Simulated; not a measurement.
# H_i (antibonding, by N) in GaN (P6_3mc), charge −1, part 2 of 2

Aim: the structure, spin and electronic states of H_i (antibonding, by N) in GaN (P6_3mc) with charge −1. The model is a cell of 72 host atoms with 1 H put in.

Plane-wave PAW DFT, r2SCAN; relaxation and single points of a defect supercell at fixed charge in a uniform background.

So far: The structure; Geometry, r2SCAN.

**2. Geometry, r2SCAN (continued)**

Level of this step: plane-wave PAW DFT, r2SCAN; relaxation of all atoms of a defect supercell at fixed charge in a uniform background; PAW set soft_1.

The steps of the relaxation:

| step | energy less that of the first step (eV) | largest force component (eV/Å) |
| --- | --- | --- |
| 1 | 0.0000 | 3.8620 |
| 2 | -1.9659 | 1.7382 |
| 3 | -2.7668 | 0.3811 |
| 4 | -3.0553 | 0.9226 |
| 5 | -3.5310 | 1.3844 |
| 6 | -3.9816 | 1.6328 |
| 7 | -4.0944 | 1.2150 |
| 8 | -4.0362 | 1.7397 |
| 9 | -4.1742 | 0.1601 |
| 10 | -4.1761 | 0.0756 |
| 11 | -4.1769 | 0.0315 |
| 12 | -4.1770 | 0.0148 |

Relaxation step 8 was tried and not accepted.

The atoms that moved most (Å, from the sites as typed, ahead of the random displacement, the mean shift of all atoms taken out):

| atom | dx | dy | dz | length |
| --- | --- | --- | --- | --- |
| H73 | -0.019 | 0.779 | -0.494 | 0.923 |
| N35 | -0.011 | 0.798 | -0.419 | 0.901 |
| Ga26 | 0.017 | 0.183 | 0.091 | 0.205 |
| N32 | 0.004 | -0.122 | 0.151 | 0.194 |
| Ga33 | 0.002 | -0.016 | -0.177 | 0.178 |
| Ga58 | -0.028 | -0.087 | 0.023 | 0.094 |
| Ga37 | 0.004 | -0.085 | -0.028 | 0.090 |
| N43 | -0.061 | 0.043 | 0.040 | 0.085 |

The largest force component ends at 0.0148 eV/Å, within the tolerance of 0.02 eV/Å. The energy fell by 4.18 eV, counted from the randomly displaced start.

Neighbours of H73 at the end:

```
atom  distance (Å)
 N35         1.023
 N43         2.095
 N67         2.121
Ga41         2.141
Ga33         2.166
Ga65         2.168
Ga34         2.310
Ga58         2.336
Ga66         2.378
```

**3. Levels and charges at this geometry**

Defect states can disperse in a cell of this size, so the energy is taken again at a 2×2×2 shifted mesh, on the relaxed structure. This run also reports how far each state near the gap is spread.

The sampling is now a 2×2×2 shifted mesh.

The input, qm1.point/input.yaml:

```yaml
crystal:
  checkpoint: "../qm1.relax.run"
  host: checkpoint
total_charge: -1
basis:
  ecutwfc: 500
  xc_grid: 2
hamiltonian:
  xc: r2scan
  pseudopotentials: { kind: paw, paw: { folder: soft_1 } }
kpoints:
  mp_grid: { grid: [2, 2, 2], shift: [0.5, 0.5, 0.5] }
scf:
  occupations: { method: fermi_dirac, width: 0.01 }
  max_iter: 100
output:
  forces: true
  eigenvalues: true
  charged_corrections:
    epsilon: [5.83, 5.83, 6.02]
    static_epsilon: [10.1, 10.1, 11.19]
    defect_position: [0.614274, 0.561881, 0.405413]
  eigenstates: { localisation: true }
  populations: true
  band_densities: [{ bands: [v1, v1] }, { bands: [c1, c1] }]
  write_density: true
  write_potential: true
  volumetric_format: npy
checkpoint:
  read: "../qm1.relax.run"
  write: "../qm1.point.run"
  compress: false
  write_wavefunctions: false
  write_every: 100000
```

Command:

```bash
$ dft run input.yaml --threads 8 --pin off --max-ram 15073MiB --backend cpu --events-out ev --progress --plain --runs-dir out
```

Numbers of over 12 decimals in the logs are rounded to 6 here.

The log of the run:

```text
[...]
crystal.checkpoint: the structure is that of <dir>, a `relax` run, at its step 12: its result, under r2scan at a charge of -1 e; 73 atoms read, 0 with a starting moment; crystal.structure_sha256 for this input is
[...]
Crystal: 73 atoms, lattice volume = 782.547 Å³
Basis set: ecut = 500 eV, 19861 PW (Γ), exchange–correlation on 144×144×150 points (8 copies of the dense FFT grid, shifted against one another)
Bands: 398, of which v1, the nominal top of the filled ones, is band 325 counted from 1 (324 counted from 0)
Symmetry: 1 space group operations
[...]
k-points: 4 of 8 (time reversal used)
[...]
SCF iter   8: F=-150348.144395 eV  HF=-150348.144395 eV  |F-HF|=2.33e-9  |Δ(HF+E_count)|=   2.74e-9  Δρ=1.08e-6  dr2=6.33e-9  dr2_τ=2.77e-10  ethr=1.54e-11  ⟨swp⟩=7.5  Hψ=8665  notcnv=0
SCF 1 converged in 8 iterations: F = -150348.144395 eV  dr2 = 6.33e-9
[...]
SCF converged after 8 iterations
Free energy (F): -150348.144395 eV
[...]
Internal energy: -150348.144395 eV  (E = F + TS)
E sigma→0 (E₀):  -150348.144395 eV
Fermi energy:    13.143668 eV
[...]
--- Forces (eV/Å), atoms counted from 1 ---
  atom   1  Ga    -0.00367150     0.00543817    -0.05040417
  atom   2  Ga    -0.03455285     0.01285606     0.02126859
  [... 23 atoms left out ...]
  atom  26  Ga    -0.02899601    -0.19420775     0.01328443
  [... 6 atoms left out ...]
  atom  33  Ga    -0.00807385     0.02882730    -0.02091173
  atom  34  Ga    -0.02959676     0.07172220    -0.00715889
  atom  35  N     -0.07150727    -0.14942603     0.00974031
  atom  36  N     -0.02182601     0.00304901    -0.03386047
  [... 6 atoms left out ...]
  atom  43  N     -0.00982166     0.01657120     0.01640021
  [... 14 atoms left out ...]
  atom  58  Ga     0.11153417     0.13657692     0.00396030
  [... 1 atom left out ...]
  atom  60  N     -0.00700445    -0.01798949    -0.02792506
  [... 6 atoms left out ...]
  atom  67  N     -0.04146171     0.01890202    -0.06145111
  [... 5 atoms left out ...]
  atom  73  H      0.04410441     0.03339474     0.03367282
  max |Σ_I F_I| component: 5.87e-3 eV/Å
[...]
F Makov-Payne    = n/a  (the rows are of the electrons' constant alone; dft place-levels tells what screens the charge)
[...]
--- Band table (eV) ---
[...]
[... further k-points left out ...]
--- Löwdin populations: 73 sites ---
  site symbol       q [e]
     0     Ga     12.1439
     1     Ga     12.1472
  [... 23 atoms left out ...]
    25     Ga     12.6251
  [... 6 atoms left out ...]
    32     Ga     12.1323
    33     Ga     12.1925
    34      N      5.7570
    35      N      5.8439
  [... 6 atoms left out ...]
    42      N      5.8434
  [... 14 atoms left out ...]
    57     Ga     12.2090
  [... 1 atom left out ...]
    59      N      5.8437
  [... 6 atoms left out ...]
    66      N      5.8425
  [... 5 atoms left out ...]
    72      H      0.7799
  spilling = 0.001782 (of n_electrons = 650.000000)
--- Band densities, each state counted as filled ---
  window                                       electrons  max residual (eV)  cut levels
  bands: [v1, v1]                               2.000000             1.6e-9           0
  bands: [c1, c1]                               2.000000             2.3e-4           0
```

It took 91 s on 8 threads of Arm Neoverse V2, shared host; peak memory 7.1 GiB.

In the SCF lines HF is the Harris–Foulkes energy and dr2 the Hartree energy of the density residual, in eV; the loop may stop once dr2 is under the threshold and the program's other checks hold. Hψ counts applications of the Hamiltonian.

Under r2SCAN at a 2×2×2 shifted mesh the largest force component on this structure is 0.19 eV/Å, so it isn't at rest in these settings.

States next to the filling edge at the first k-point, on the run's own zero (eigenstates.tsv). The participation number counts the atoms that a state is spread over, of 73; bands count from 0.

| spin | band | energy (eV) | occupation | participation | largest share on | share |
| --- | --- | --- | --- | --- | --- | --- |
| both | 319 | 9.558 | 2.00 | 45.1 | N43 | 0.04 |
| both | 320 | 9.636 | 2.00 | 36.9 | N67 | 0.08 |
| both | 321 | 9.675 | 2.00 | 36.3 | N67 | 0.07 |
| both | 322 | 9.836 | 2.00 | 43.8 | N67 | 0.06 |
| both | 323 | 9.951 | 2.00 | 34.5 | N43 | 0.09 |
| both | 324 | 12.431 | 2.00 | 7.1 | Ga26 | 0.33 |
| both | 325 | 14.371 | 0.00 | 68.3 | N71 | 0.02 |
| both | 326 | 14.833 | 0.00 | 36.0 | Ga26 | 0.08 |
| both | 327 | 15.171 | 0.00 | 66.6 | N36 | 0.02 |
| both | 328 | 15.225 | 0.00 | 58.5 | N28 | 0.04 |
| both | 329 | 15.348 | 0.00 | 66.1 | N15 | 0.03 |

Under r2SCAN at the first k-point of a 2×2×2 shifted mesh, the highest filled state is spread over 7 of 73 atoms, and the lowest empty one, 1.94 eV above it, is spread over 68 of 73 atoms.

Löwdin populations of the atoms near the centre, and their excess over far atoms of the same element, which can also hold differences between inequivalent host sites (the log counts sites from 0):

| atom | distance from the centre (Å) | electrons | excess |
| --- | --- | --- | --- |
| N35 | 0.18 | 5.757 | -0.084 |
| H73 | 0.92 | 0.780 | - |
| Ga58 | 1.83 | 12.209 | 0.064 |
| Ga34 | 1.85 | 12.192 | 0.047 |
| Ga33 | 2.02 | 12.132 | -0.013 |
| N67 | 2.45 | 5.843 | 0.002 |
| N43 | 2.45 | 5.843 | 0.003 |
| Ga26 | 2.79 | 12.625 | 0.480 |

Smooth density of the highest filled band in the ac plane at fractional y = 0.562, through the centre, with atoms of Ga and N within 0.45 Å of it.

Ten even steps from '_' (0.00 Å⁻³) to '@' (0.11 Å⁻³), each cell a mean:
```
____________________________________________________
____________________________________________________
____________________________________________________
____________________________________________________
____________________________________________________
____________________________________________________
______________________..________________....________
______________________..--..__________::--__________
______________________..::____________..--..________
____________________________________________________
____________________________________________________
______________________::..______________--..________
____________________________..----::____..__________
____________________________::##@@++..______________
____________________________......::________________
____________________________________________________
____________________________________________________
____________________________________________________
____________________________________________________
____________________________________________________
____________________________________________________
____________________________________________________
____________________________________________________
____________________________________________________
```
Columns run along a (9.4 Å), rows up along c (10.2 Å). Atoms in or near the plane, at fractional coordinates: Ga at (0.11, 0.50), N at (0.11, 0.19), Ga at (0.11, 0.00), N at (0.11, 0.69), Ga at (0.44, 0.50), N at (0.60, 0.40), N at (0.44, 0.18), Ga at (0.44, 0.99), N at (0.44, 0.69), Ga at (0.77, 0.50), N at (0.78, 0.18), Ga at (0.78, 0.00), N at (0.78, 0.69).

Smooth density of the lowest empty band in the ac plane at fractional y = 0.562, through the centre, with atoms of Ga and N within 0.45 Å of it.

Ten even steps from '_' (-0.91 × 1e-2 Å⁻³) to '@' (3.20 × 1e-2 Å⁻³), each cell a mean:
```
::::::..::::::::::::::....::::::::::::::..::::::::::
::::::--::::::::::::::----::::::::::::::----::::::::
::::::::::::::::::::::::::::::::::::::::----::::::::
::::::::::::::::::::::::::::::::::::::::::::::::::::
::::::::::::------::::::::::::----::::::::::::------
::::----::::::--::::::----::::----::::::----::::----
::--##@@++::::::::::++@@%%--::::::::::++@@%%--::::::
::--%%@@++::::::::::++%%++--::::::::::==@@@@==::::::
::::==++--::::::::::------::::::::::::--====::::::::
::::::::::::::::::::::::::::::::::::::::::::::::::::
::::::::::--::::::--::::::::::::::::--::::------::::
::::..__::::::::::::::....::::::::::::::..::--::::::
::::::..::::::::::::::::::::::::--::::::::::::::::::
::::::::::::::::::::::::::::--==**++::::::::::::::::
::::::::::::::::::::::::::::--==****--::::::::::::::
::::::::::::::::::::::::::::--------::::::::::::::::
::::::::::::------::::::::::::::::::::::::::::------
::::::--::::::----::::::::::::::::::::::::::::::----
::--##%%++::::::::::==++==::::::::::::--++++--::::::
::==%%@@++::::::::::**@@##--::::::::::==%%@@==::::::
::::==++--::::::::::==**++::::::::::::--**++--::::::
::::::::::::::::::::::::::::::::::::::::::::::::::::
----::::----::::::::::::::::::::::::::::::::::::::::
::--..__::--::::::::::....::::::::::::::__::::::::::
```
Columns run along a (9.4 Å), rows up along c (10.2 Å). Atoms in or near the plane, at fractional coordinates: Ga at (0.11, 0.50), N at (0.11, 0.19), Ga at (0.11, 0.00), N at (0.11, 0.69), Ga at (0.44, 0.50), N at (0.60, 0.40), N at (0.44, 0.18), Ga at (0.44, 0.99), N at (0.44, 0.69), Ga at (0.77, 0.50), N at (0.78, 0.18), Ga at (0.78, 0.00), N at (0.78, 0.69).

Valence density in the ac plane at fractional y = 0.562, through the centre, with atoms of Ga and N within 0.45 Å of it. It is the smooth field of the valence electrons, not physical close to the nuclei.

Ten steps, logarithmic in the rise over the least value, from '_' (0 e/Å³) to '@' (30 e/Å³), each cell a mean:
```
..--##%%++::......::++%%%%--........::**@@##--......
....::--::..........::----............::--::........
____________________________________________________
____________________________________________________
____________________________________________________
....::::::..........::::::::..____....::--::........
..--==++==::......::--++++--::..__..::==++==--......
..--++++==::..____::==++++--..____..::==++++--..____
..::====--..______..--====::..______..--==--::______
__..::::::..________..::::..________..::::::..______
__::++++--..______..--++++::________..==++==..______
..==@@@@**::..__..::**@@@@==........--##@@##--..____
..--##%%++::........==%%##--::::--::::**%%**::......
....::--::............::::::--==++==::::::::........
__________________________..--++++==::..____________
____________________________::--==--..______________
____________________________....::..________________
....::::::............::::..............::::........
..--==++==::......::--====--........::======--......
..--++++==::..__..::==++++--....__..::==++++--..____
..::====--..______..--====::..______::--====::..____
__..::::::..______..::::::..________..::::::..______
__::++++--..______..::====::________..--++==..______
..==@@@@**::..____::**@@@@==..____..::##@@%%--..____
```
Columns run along a (9.4 Å), rows up along c (10.2 Å). Atoms in or near the plane, at fractional coordinates: Ga at (0.11, 0.50), N at (0.11, 0.19), Ga at (0.11, 0.00), N at (0.11, 0.69), Ga at (0.44, 0.50), N at (0.60, 0.40), N at (0.44, 0.18), Ga at (0.44, 0.99), N at (0.44, 0.69), Ga at (0.77, 0.50), N at (0.78, 0.18), Ga at (0.78, 0.00), N at (0.78, 0.69).

From the caveats of place-levels on the r2SCAN run of this state at a 2×2×2 shifted mesh, each cut to its opening words:

- charge −1: its displacements don't fall off away from the defect: farther atoms stand 0.023 Å off the host's places

**4. Results**

| Quantity | Value |
| --- | --- |
| charge | −1 |
| total moment | none, the run has no spin polarisation |
| energy gained in the first finished relaxation of this state as set up | 4.18 eV, from the start as set up |
| largest displacement from the places given at the start | 0.92 Å |
| neighbours of H73 | N 1.02, N 2.09, N 2.12, Ga 2.14, Ga 2.17, Ga 2.17 Å |
| highest filled state at the first k-point | spread over 7 of 73 atoms |
| lowest empty state at the first k-point | 1.94 eV above it, spread over 68 of 73 atoms |

**Reading.** At charge −1 the cell relaxes by 4.18 eV from its start (a figure that depends in part on that start) in its first finished relaxation; after the last one (r2SCAN) atoms stand up to 0.92 Å from the places given at the start; at the first k-point the highest filled state is spread over 7 of 73 atoms and the lowest empty one lies 1.94 eV above it. place-levels (r2SCAN) holds charge −1 at 0 μB, and puts (0/−1) at 3.73 eV above the valence top, with a gap of 2.67 eV. The energy fell by 4.177 eV from the randomly displaced start; against the sites as typed, H73 ends farthest off, by 0.92 Å, once the mean shift is taken out. H73 ends 0.92 Å from where it was put, so the defect's name tells the start alone. Against a neutral run at the same places, place-levels reads the difference in charge as narrow (1.33 Å where it is widest against the cell, wide from 1.41 Å); the carrier so read can be that of either run. Limits: r2SCAN makes the gap too small and tends to spread out bound carriers; force components of up to 0.19 eV/Å remain in a run at the final settings.

[Logs are printed without paths, hosts, clocks, repeated set-up lines and the standing remarks that a program may print on its own settings, such as how far it seeks lower states.]

[Hosts, paths, dates, database ids (printed as entryN), source tags and the programs' standing remarks are cut or masked in the printed files.]

[A defect's name tells the site on which it was built; relaxed atoms can leave that site.]

[For some hosts the program warned that the k-mesh of the response run may be too coarse for force constants and the static dielectric constant; such warnings are not shown here.]
